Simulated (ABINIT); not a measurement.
**A GW chain in ABINIT: NaCoO2 (P6_3/mmc)**

How does a plane-wave GW calculation on NaCoO2 (P6_3/mmc) run from the first input to the gap?

Main program and level: ABINIT 10.8.3; LDA and many-body steps on it, plane waves.

**1. Starting point**

Symmetry: P6_3/mmc, No. 194, hexagonal system. Conventional cell: a = 2.877 Å, b = 2.877 Å, c = 10.390 Å, α = 90.00°, β = 90.00°, γ = 120.00°. Nearest to Na lie 6 O at 2.31 Å. Co has 6 O at 1.93 Å nearest. O has 3 Co at 1.93 Å and 3 Na at 2.31 Å nearest. Farther neighbours and most contacts between anions are not listed.

Coordinates:

```cif
data_structure
_symmetry_space_group_name_H-M 'P 1'
_symmetry_Int_Tables_number 1
_cell_length_a 2.8772
_cell_length_b 2.8772
_cell_length_c 10.3899
_cell_angle_alpha 90.000
_cell_angle_beta 90.000
_cell_angle_gamma 120.000
_cell_volume 74.49
loop_
_atom_site_label
_atom_site_type_symbol
_atom_site_fract_x
_atom_site_fract_y
_atom_site_fract_z
_atom_site_occupancy
Na1 Na 0.66667 0.33333 0.25000 1
Na2 Na 0.33333 0.66667 0.75000 1
Co3 Co 0.00000 0.00000 0.50000 1
Co4 Co 0.00000 0.00000 0.00000 1
O5 O 0.33333 0.66667 0.40482 1
O6 O 0.66667 0.33333 0.59518 1
O7 O 0.66667 0.33333 0.90482 1
O8 O 0.33333 0.66667 0.09518 1
```

The cell and positions are those that the Materials Project relaxed with its own functionals (PBE, PBE+U or r2SCAN), kept fixed.

**2. Ground state**

This step: ABINIT 10.8.3; DFT, LDA, plane waves, norm-conserving pseudopotentials.

The ground-state density comes first.

Input file run.abi:

```
acell 3*1.0 Angstrom
rprim 
  2.877190663968 0.000000000007 0.000000000000
  -1.438595331990 2.491720206524 0.000000000000
  0.000000000000 0.000000000000 10.389859300000
ntypat 3
znucl 11 27 8
natom 8
typat 1 1 2 2 3 3 3 3
xred 
  0.666666666667 0.333333333333 0.250000000000
  0.333333333333 0.666666666667 0.750000000000
  -0.000000000000 -0.000000000000 0.500000000000
  -0.000000000000 -0.000000000000 0.000000000000
  0.333333333333 0.666666666667 0.404821040000
  0.666666666667 0.333333333333 0.595178960000
  0.666666666667 0.333333333333 0.904821040000
  0.333333333333 0.666666666667 0.095178960000
pp_dirpath "pseudos"
pseudos "Na.upf, Co.upf, O.upf"
ecut 42
ngkpt 9 9 2
nshiftk 1
shiftk 0 0 0
kptopt 1
chksymbreak 0
nband 46
occopt 1
tolvrs 1e-10
nstep 60
prtwf 0
optforces 0
optstress 0
indata_prefix "in"
outdata_prefix "out"
tmpdata_prefix "tmp"
```

The run is started by

```console
$ OMP_NUM_THREADS=1 mpirun -n 4 abinit run.abi > log
```

Numbers of over 12 decimals in the logs are rounded to 6 here.

What it wrote:

```text
.Version 10.8.3 of ABINIT. v10.8.2 released Aug 2026.

 Symmetries : space group P6_3/m m c (#194); Bravais hP (primitive hexag.)
================================================================================
 Values of the parameters that define the memory need of the present run
     intxc =       0    ionmov =       0      iscf =       7    lmnmax =       6
     lnmax =       6     mgfft =     120  mpssoang =       3    mqgrid =    5728
     natom =       8  nloc_mem =       1    nspden =       1   nspinor =       1
    nsppol =       1      nsym =      24    n1xccc =    2501    ntypat =       3
    occopt =       1   xclevel =       1
-    mband =          46        mffmem =           1         mkmem =           6
       mpw =        6582          nfft =      122880          nkpt =          24
================================================================================
  Rough estimation (10% accuracy) of disk space for files :
================================================================================

--------------------------------------------------------------------------------
------------- Echo of variables that govern the present computation ------------
--------------------------------------------------------------------------------
 -outvars: echo values of preprocessed input variables --------
            acell      1.8897261259E+00  1.8897261259E+00  1.8897261259E+00 Bohr

      chksymbreak           0
             ecut      4.20000000E+01 Hartree
-          fftalg         312

              ixc       -1012
              kpt      0.00000000E+00  0.00000000E+00  0.00000000E+00
                       1.11111111E-01  0.00000000E+00  0.00000000E+00
                       2.22222222E-01  0.00000000E+00  0.00000000E+00
                       3.33333333E-01  0.00000000E+00  0.00000000E+00
                       4.44444444E-01  0.00000000E+00  0.00000000E+00
                       1.11111111E-01  1.11111111E-01  0.00000000E+00
                       2.22222222E-01  1.11111111E-01  0.00000000E+00
                       3.33333333E-01  1.11111111E-01  0.00000000E+00
                       4.44444444E-01  1.11111111E-01  0.00000000E+00
   [... 13 further rows ...]
                       3.33333333E-01  2.22222222E-01  5.00000000E-01
                       3.33333333E-01  3.33333333E-01  5.00000000E-01
         kptrlatt        9    0    0      0    9    0      0    0    2
          kptrlen      3.92679771E+01
P           mkmem           6
            natom           8
            nband          46
            ngfft          32      32     120
             nkpt          24
            nstep          60
             nsym          24
           ntypat           3
              occ      2.000000  2.000000  2.000000  2.000000  2.000000  2.000000
                       2.000000  2.000000  2.000000  2.000000  2.000000  2.000000
                       2.000000  2.000000  2.000000  2.000000  2.000000  2.000000
                       2.000000  2.000000  2.000000  2.000000  2.000000  2.000000
                       2.000000  2.000000  2.000000  2.000000  2.000000  2.000000
                       2.000000  2.000000  2.000000  2.000000  2.000000  2.000000
                       2.000000  2.000000  0.000000  0.000000  0.000000  0.000000
                       0.000000  0.000000  0.000000  0.000000
        optforces           0
        optstress           0
            prtwf           0
            rprim      2.8771906640E+00  7.0000000000E-12  0.0000000000E+00
[...]
spgroup         194

           tolvrs      1.00000000E-10

             xred      6.6666666667E-01  3.3333333333E-01  2.5000000000E-01
[...]
znucl       11.00000   27.00000    8.00000

================================================================================

 chkinp: Checking input parameters for consistency.

================================================================================
== DATASET  1 ==================================================================
-   mpi_nproc: 4, omp_nthreads: 1 (-1 if OMP is not activated)

--- !DatasetInfo
iteration_state: {dtset: 1, }
dimensions: {natom: 8, nkpt: 24, mband: 46, nsppol: 1, nspinor: 1, nspden: 1, mpw: 6582, }
cutoff_energies: {ecut:  42.0, pawecutdg:  -1.0, }
electrons: {nelect:   7.60000000E+01, charge:   0.00000000E+00, occopt:   1.00000000E+00, tsmear:   1.00000000E-02, }

 Real(R)+Recip(G) space primitive vectors, cartesian coordinates (Bohr,Bohr^-1):
 R(1)=  5.4371024  0.0000000  0.0000000  G(1)=  0.1839215  0.1061871  0.0000000
 R(2)= -2.7185512  4.7086688  0.0000000  G(2)=  0.0000000  0.2123743  0.0000000
 R(3)=  0.0000000  0.0000000 19.6339886  G(3)=  0.0000000  0.0000000  0.0509321
 Unit cell volume ucvol=  5.0265984E+02 bohr^3
 Angles (23,13,12)=  9.00000000E+01  9.00000000E+01  1.20000000E+02 degrees

 getcut: wavevector=  0.0000  0.0000  0.0000  ngfft=  32  32 120
         ecut(hartree)=     42.000   => boxcut(ratio)=   2.01740

--- Pseudopotential description ------------------------------------------------
- Na Generated using ONCVPSP code by D. R. Hamann
- 11.00000   9.00000  180309                  znucl, zion, pspdat
12 -1012 1 -1 1968                            pspcod,pspxc,lmax,lloc,mmax
     nproj     2     2     0
  pspatm : epsatm=    9.37365322
         --- l  ekb(1:nproj) -->
[...]
12 -1012 2 -1 926                             pspcod,pspxc,lmax,lloc,mmax
     nproj     2     2     1
  pspatm : epsatm=    6.27558587
         --- l  ekb(1:nproj) -->
[...]
2   -1.033686
 pspatm: atomic psp has been read  and splines computed

   6.20879259E+03                                ecore*ucvol(ha*bohr**3)
--------------------------------------------------------------------------------

_setup2: Arith. and geom. avg. npw (full set) are    6535.969    6535.935

================================================================================

--- !BeginCycle
iteration_state: {dtset: 1, }
solver: {iscf: 7, nstep: 60, nline: 4, wfoptalg: 0, }
tolerances: {tolvrs: 1.00E-10, }

     iter   Etot(hartree)      deltaE(h)  residm     vres2
 ETOT  1  -461.36828944547    -4.614E+02 3.184E-01 2.973E+03
 ETOT  2  -453.83416780754     7.534E+00 5.661E-02 4.330E+04
 ETOT  3  -462.87711099430    -9.043E+00 3.101E-02 7.222E+02
 ETOT  4  -462.96779018182    -9.068E-02 6.041E-02 3.042E+02
 ETOT  5  -462.98770866086    -1.992E-02 2.304E-02 1.153E+02
 ETOT  6  -463.00664129691    -1.893E-02 4.578E-03 2.285E+00
 ETOT  7  -463.00692221481    -2.809E-04 5.312E-03 2.450E-01
 ETOT  8  -463.00696933642    -4.712E-05 2.635E-03 2.650E-03
 ETOT  9  -463.00696970210    -3.657E-07 1.439E-03 7.773E-04
 ETOT 10  -463.00696980783    -1.057E-07 5.485E-04 5.297E-05
 ETOT 11  -463.00696981697    -9.143E-09 2.842E-04 2.105E-07
 ETOT 12  -463.00696981702    -4.792E-11 1.044E-04 2.934E-09
 ETOT 13  -463.00696981703    -1.234E-11 5.411E-05 7.573E-10
 ETOT 14  -463.00696981700     3.530E-11 1.979E-05 7.322E-12

 At SCF step   14       vres2   =  7.32E-12 < tolvrs=  1.00E-10 =>converged.

--- !ResultsGS
iteration_state: {dtset: 1, }
comment   : Summary of ground state results
lattice_vectors:
- [  5.4371024,   0.0000000,   0.0000000, ]
- [ -2.7185512,   4.7086688,   0.0000000, ]
- [  0.0000000,   0.0000000,  19.6339886, ]
lattice_lengths: [   5.43710,    5.43710,   19.63399, ]
lattice_angles: [ 90.000,  90.000, 120.000, ] # degrees, (23, 13, 12)
lattice_volume:   5.0265984E+02
convergence: {deltae:  3.530E-11, res2:  7.322E-12, residm:  1.979E-05, diffor:  0.000E+00, }
etotal    :  -4.63006970E+02
entropy   :   0.00000000E+00
fermie    :   2.39808820E-01
cartesian_stress_tensor: null
pressure_GPa: null
xred      :
- [  6.6667E-01,   3.3333E-01,   2.5000E-01, Na]
- [  3.3333E-01,   6.6667E-01,   7.5000E-01, Na]
- [  1.8504E-17,   1.8504E-17,   5.0000E-01, Co]
- [  1.8504E-17,   1.8504E-17,   8.3267E-17, Co]
- [  3.3333E-01,   6.6667E-01,   4.0482E-01,  O]
- [  6.6667E-01,   3.3333E-01,   5.9518E-01,  O]
- [  6.6667E-01,   3.3333E-01,   9.0482E-01,  O]
- [  3.3333E-01,   6.6667E-01,   9.5179E-02,  O]
cartesian_forces: null
force_length_stats: {min: null, max: null, mean: null, }

 Integrated electronic density in atomic spheres:
 ------------------------------------------------
 Atom  Sphere_radius  Integrated_density
[...]
================================================================================

 ----iterations are completed or convergence reached----

 Mean square residual over all n,k,spin=   22.672E-09; max=  19.786E-06
 reduced coordinates (array xred) for    8 atoms
[...]
0.000000000000      0.000000000000      0.000000000000
       0.333333333333      0.666666666667      0.404821040000
       0.666666666667      0.333333333333      0.595178960000
       0.666666666667      0.333333333333      0.904821040000
       0.333333333333      0.666666666667      0.095178960000
 rms dE/dt=  0.0000E+00; max dE/dt=  0.0000E+00; dE/dt below (all hartree)
    1       0.000000000000      0.000000000000      0.000000000000
    2       0.000000000000      0.000000000000      0.000000000000
    3       0.000000000000      0.000000000000      0.000000000000
    4       0.000000000000      0.000000000000      0.000000000000
    5       0.000000000000      0.000000000000      0.000000000000
    6       0.000000000000      0.000000000000      0.000000000000
    7       0.000000000000      0.000000000000      0.000000000000
    8       0.000000000000      0.000000000000      0.000000000000

 cartesian coordinates (angstrom) at end:
    1      1.438595     0.830573     2.597465
    2     -4e-12     1.661147     7.792394
    3      0.000000     0.000000     5.194930
    4      0.000000     0.000000     0.000000
    5     -4e-12     1.661147     4.206034
    6      1.438595     0.830573     6.183826
    7      1.438595     0.830573     9.400963
    8     -4e-12     1.661147     0.988896
 length scales=  1.889726125908  1.889726125908  1.889726125908 bohr
              =  1.000000000000  1.000000000000  1.000000000000 angstroms
 prteigrs : about to open file out_EIG
 Fermi (or HOMO) energy (hartree) =   0.23981   Average Vxc (hartree)=  -0.45814
 Eigenvalues (hartree) for nkpt=  24  k points:
 kpt#   1, nband= 46, wtk=  0.00617, kpt=  0.0000  0.0000  0.0000 (reduced coord)
  -3.23038   -3.23038   -1.89639   -1.89639   -1.89639   -1.89639   -1.89326   -1.89325
  -1.62987   -1.62987   -0.62486   -0.62342   -0.61586   -0.61586   -0.61586   -0.61586
  -0.49237   -0.48193   -0.43099   -0.41939   -0.01898    0.01228    0.03611    0.03611
   0.03654    0.03654    0.08923    0.14105    0.14917    0.14917    0.15055    0.15055
   0.19498    0.19498    0.19500    0.19500    0.22934    0.23725    0.30368    0.30368
   0.30476    0.30476    0.36475    0.42250    0.48873    0.53443
 prteigrs : prtvol=0 or 1, do not print more k-points.

--- !EnergyTerms
iteration_state     : {dtset: 1, }
comment             : Components of total free energy in Hartree
kinetic             :  2.35061934348301E+02
hartree             :  1.49581905966384E+02
xc                  : -8.54607208075319E+01
Ewald energy        : -2.69343905762781E+02
psp_core            :  1.23518772610861E+01
local_psp           : -4.26543917579964E+02
non_local_psp       : -7.86541432424938E+01
total_energy        : -4.63006969816999E+02
total_energy_eV     : -1.25990614902716E+04
band_energy         : -4.91425106980646E+01

== END DATASET(S) ==============================================================
================================================================================

 -outvars: echo values of variables after computation  --------
           etotal     -4.6300696982E+02
            nband          46
             nkpt          24
          spgroup         194
 [... the other variables as echoed above ...]

 Calculation completed.
```

The job ended after 70 s (4 MPI ranks of Intel Xeon 6975P-C (Granite Rapids), shared host; peak memory 0.51 GiB).

This step gave:

| Item | Value |
| --- | --- |
| total energy | -12599.0615 eV |
| gap | 0.6631 eV |
| k of the valence top | 0.1111, 0.1111, 0 |
| k of the conduction bottom | 0.2222, 0, 0 |
| least direct gap | 0.6724 eV |

The gap is indirect, with the least direct gap 0.009 eV higher.

(Part 1 of 3 ends here.)

[Paths, hosts, dates, memory and timing lines, banners, echoed tables and standing remarks are left out of the program output.]

[Logs are printed without paths, hosts, clocks, repeated set-up lines and the standing remarks that a program may print on its own settings, such as how far it seeks lower states.]

[Runs of the session that timed out or met a known fault of the program may be left out.]

[Hosts, paths, dates, database ids (printed as entryN), source tags and the programs' standing remarks are cut or masked in the printed files.]

[G0W0 gaps are taken among the corrected bands and points alone; a level outside them can change the order at an edge.]

[Where the unnamed code stands beside ABINIT at settings called matched, ABINIT's density can come from a denser mesh and the files from another edition; pairs whose starting gaps differed by over 0.03 eV were left out, so agreement reads better than it is.]
